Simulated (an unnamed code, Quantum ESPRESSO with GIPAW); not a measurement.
# Central transition and first satellites of ⁶⁷Zn in a CaZnF₄ single crystal at 18.8 T

Before trusting a full diagonalisation for the ⁶⁷Zn spectrum of a CaZnF₄ crystal, I want the line positions by hand. They decide where the receiver has to be tuned, and whether one setting can cover the central transition and its first satellites. The hand formulas are an expansion in the quadrupole coupling over the Larmor frequency, so I also need to know what the truncation costs at this field.

The crystal has the scheelite structure. Zinc sits on a fourfold rotoinversion axis, so its field gradient is axial and points along the tetragonal axis. This holds for every Zn atom, and a single angle $\theta$ to the field describes them all.

## The Hamiltonian seen from the field

With $z$ along the field and $z'$ along the gradient's axis,

$$\frac{H}{h}=-\nu_0 I_z+\frac{\nu_Q}{6}\left[3I_{z'}^2-I(I+1)\right],\qquad \nu_Q=\frac{3C_Q}{2I(2I-1)},\qquad C_Q=\frac{eQV_{zz}}{h}.$$

I leave out the chemical shift and its anisotropy. At a fixed orientation they move all the lines alike.

I write $c=\cos\theta$, $s=\sin\theta$, $A=I(I+1)$, and insert $I_{z'}=cI_z+sI_x$ with $I_x=(I_++I_-)/2$. Since $I_+I_-+I_-I_+=2(A-I_z^2)$, the bracket becomes

$$\frac{3c^2-1}{2}\left(3I_z^2-A\right)+\frac{3cs}{2}\left[I_z(I_++I_-)+(I_++I_-)I_z\right]+\frac{3s^2}{4}\left(I_+^2+I_-^2\right).$$

The three parts change $m$ by 0, ±1 and ±2.

## First order

I treat the quadrupole term as small against the Zeeman splitting. To first order only the diagonal part counts, and the line between $m$ and $m-1$ lies at

$$\nu=\frac{E_{m-1}-E_m}{h}=\nu_0-\nu_Q\left(m-\tfrac12\right)\frac{3c^2-1}{2}.$$

The central line, $m=\tfrac12$, does not move. The first satellites, $m=\tfrac32$ and $m=-\tfrac12$, move by equal amounts in opposite directions, so

$$\Delta\nu_{sat}=\nu_Q\,|3\cos^2\theta-1|.$$

## Second order

The central line needs the off-diagonal elements. In frequency units they are

$$V_{m+1,m}=\frac{\nu_Q cs}{4}(2m+1)\sqrt{A-m(m+1)},$$

$$V_{m+2,m}=\frac{\nu_Q s^2}{8}\sqrt{[A-m(m+1)][A-(m+1)(m+2)]}.$$

The unperturbed level $m$ lies above level $m+k$ by $k\nu_0$. Hence

$$\frac{E_m^{(2)}}{h}=\frac{1}{\nu_0}\left[V_{m+1,m}^2-V_{m,m-1}^2+\tfrac12\left(V_{m+2,m}^2-V_{m,m-2}^2\right)\right].$$

Multiplying out the two differences gives

$$\frac{E_m^{(2)}}{h}=\frac{\nu_Q^2m}{\nu_0}\left[\frac{c^2s^2}{8}(4A-8m^2-1)-\frac{s^4}{32}(2A-2m^2-1)\right].$$

This is odd in $m$, so the central line moves by $-2E_{1/2}^{(2)}/h$:

$$\Delta\nu_{CT}=-\frac{\nu_Q^2}{16\nu_0}\left[I(I+1)-\tfrac34\right](1-\cos^2\theta)(9\cos^2\theta-1).$$

It vanishes at $\theta=0$, as it must, because $H$ is then diagonal in $m$.

For $I=\tfrac52$ the same expression shifts both first satellites by

$$\frac{E_{1/2}^{(2)}-E_{3/2}^{(2)}}{h}=-\frac{\nu_Q^2}{\nu_0}s^2\left(c^2-\tfrac{5}{16}s^2\right),$$

which drops out of their separation.

## What the next orders do

Time reversal turns $I$ into $-I$, which is the same as reversing $\nu_0$, so $E_m(\nu_0)=E_{-m}(-\nu_0)$. The term of order $n$ goes as $\nu_Q^n/\nu_0^{n-1}$. Odd orders are therefore even in $m$, and even orders are odd in $m$.

Third order thus cancels in the central line, whose next correction is of order $\nu_Q^4/\nu_0^3$. In the satellite separation the even orders cancel, and the first correction is of order $\nu_Q^3/\nu_0^2$. Both corrections are smaller than the leading terms by about $(\nu_Q/\nu_0)^2$.

## Numbers

| quantity | symbol | value | unit | origin |
| --- | --- | --- | --- | --- |
| largest principal value of the field gradient (axial site, η = 0) | $V_{zz}$ | 3.616 | 10²¹ V/m² | computed [1] |
| quadrupole moment of ⁶⁷Zn | $Q$ | 0.122 | barn | tabulated nuclear quadrupole moment (Pyykkö's 2018 table) |
| nuclear spin of ⁶⁷Zn, 5/2 | $I$ | 2.5 | – | tabulated |
| g factor of ⁶⁷Zn | $g_N$ | 0.35019 | – | tabulated nuclear g factor |
| magnetic field | $B_0$ | 18.8 | T | chosen condition |
| angle between the gradient's axis and the field | $\theta$ | 25 | degrees | chosen condition |

[1] Computed: Quantum ESPRESSO with GIPAW, PBEsol, k mesh 4×4×4, field gradient with PAW reconstruction, scalar-relativistic, structure relaxed in this work, starting from the measured cell.

Constants: $h$ = 4.1357×10⁻¹⁵ eV s; $h$ = 6.6261×10⁻³⁴ J s; $\mu_N$ = 5.0508×10⁻²⁷ J/T; $\hbar$ = 1.0546×10⁻³⁴ J s.

With $h$ in eV s the elementary charge cancels, and 1 barn is $10^{-28}$ m²:

$$|C_Q|=\frac{0.122\times10^{-28}\times3.616\times10^{21}}{4.1357\times10^{-15}}\ \text{Hz}=10.67\ \text{MHz}$$

$$\nu_Q=\frac{3\times10.67}{2\times2.5\times(2\times2.5-1)}\ \text{MHz}=1.600\ \text{MHz}$$

The Larmor frequency of the bare nucleus is

$$\nu_0=\frac{|g_N|\mu_NB_0}{h}=\frac{0.35019\times5.0508\times10^{-27}\times18.8}{6.6261\times10^{-34}}\ \text{Hz}=50.184\ \text{MHz}$$

The expansion parameter is small:

$$\frac{\nu_Q}{\nu_0}=\frac{1.600}{50.184}=0.0319$$

With $\cos^2 25^\circ=0.8214$, the satellites are separated by

$$\Delta\nu_{sat}=1.600\times|3\times0.8214-1|\ \text{MHz}=2.343\ \text{MHz}$$

and the central line moves by

$$\Delta\nu_{CT}=-\frac{1.600^2}{16\times50.184}\times8.000\times(1-0.8214)\times(9\times0.8214-1)\ \text{MHz}=-29.12\ \text{kHz},$$

where 8.000 is $I(I+1)-\tfrac34$. Relative to $\nu_0$ this is

$$\delta_{CT}=\frac{-29.12\times10^3}{50.184}\ \text{ppm}=-580\ \text{ppm}.$$

With the gradient of the relaxed structure, the central transition therefore lies 29.12 kHz below $\nu_0=50.184$ MHz. The satellites stand half their separation, about 1.2 MHz, to either side of $\nu_0$, near 49 and 51 MHz. Their common second-order shift is about a quarter of the central one at this angle, roughly 7 kHz downwards. One setting would have to cover the whole 2.343 MHz, about 5 % of $\nu_0$, if this gradient is right. With the fluorines at their measured positions the computed gradient is much smaller, and the span shrinks in proportion. Whether each line needs its own tuning thus depends on the structure as well as on the width of the probe's resonance. A spectrometer's reference line lies below the bare-nucleus $\nu_0$ by the shielding of its standard.

## Against the exact levels

| quantity | estimate | reference | unit | estimate less reference |
| --- | --- | --- | --- | --- |
| shift of the central transition from ν₀ | −29.12 | −29.15 (a) | kHz | +0.030 (+0.1 %) |
| separation of the first satellites | 2.343 | 2.344 (a) | MHz | −0.0010 (−0.0 %) |

(a) Exact diagonalisation of the 6×6 Zeeman-plus-quadrupole matrix with the same ν₀, ν_Q and θ.

The reference diagonalises the same Hamiltonian with the same $\nu_0$, $\nu_Q$ and $\theta$, so it tests the series and not the field gradient. The satellite separations agree to within one unit of the last digit. The exact central line lies 0.03 kHz lower than mine, about 0.1 % of its shift. That is the size expected of the fourth-order term, since $(\nu_Q/\nu_0)^2$ is about 0.001.

At 18.8 T the expansion is thus good enough for placing these lines once $V_{zz}$ is known. Halving the field would make the relative truncation error about four times larger, still below one per cent. The series fails when $\nu_Q$ becomes comparable with $\nu_0$. The central formula also loses its relative accuracy near $\cos^2\theta=1/9$, where its leading term passes through zero.

## Which input limits the accuracy

The limit is the computed $V_{zz}$. A regular tetrahedron of fluorines would give no gradient at the zinc, so the value depends on the distortion of the ZnF₄ unit and on the more distant ions. Small errors in the fluorine positions therefore weigh heavily, and the static calculation also omits vibrational averaging.

Only the atoms were relaxed, in the measured cell and with another program, the unnamed code. Quantum ESPRESSO then gave the gradient on those positions. Within the unnamed code, going from the measured to the relaxed positions raises the zinc gradient by far more than 10 %, whereas the two programs differ much less on the same relaxed positions. The structure is thus the main doubt, and these calculations don't decide which positions are nearer to those in the crystal.

To leading order the satellite separation scales as $|QV_{zz}|$, independent of the field, and the central shift as $(QV_{zz})^2/B_0$. As a yardstick, a change of 10 % in $V_{zz}$ means about 0.2 MHz in the separation and about 6 kHz in the central shift, some two hundred times the truncation error. The choice between measured and relaxed positions moves both by much more than this. An error in $Q$ acts in the same way.

The crystal's setting comes next. Differentiating $s^2(9c^2-1)$ at 25° shows that one degree changes the central shift by about 6 %.

Wall times in the study that this comes from, which may hold more runs than are used here (PBEsol, CaZnF4, 12 atoms), on shared hosts:

| program | run | k-mesh | cutoff | hardware | runs | wall time |
| --- | --- | --- | --- | --- | --- | --- |
| unnamed code | SCF and fields at the nuclei | 5×5×5 | 420 eV | 4 threads of Arm Neoverse V2 | 2 | 3.5 s each |
| unnamed code | relaxation of atoms | 4×4×4 | 420 eV | 4 threads of Arm Neoverse V2 | 1 | 6.9 s |

Each time is that of one step. Some steps read the files of earlier runs, which need not all be listed here.

[Starting structures of one or more of these runs were taken from the Crystallography Open Database.]

[This study's Quantum ESPRESSO runs used a patched development version (8.0dev).]
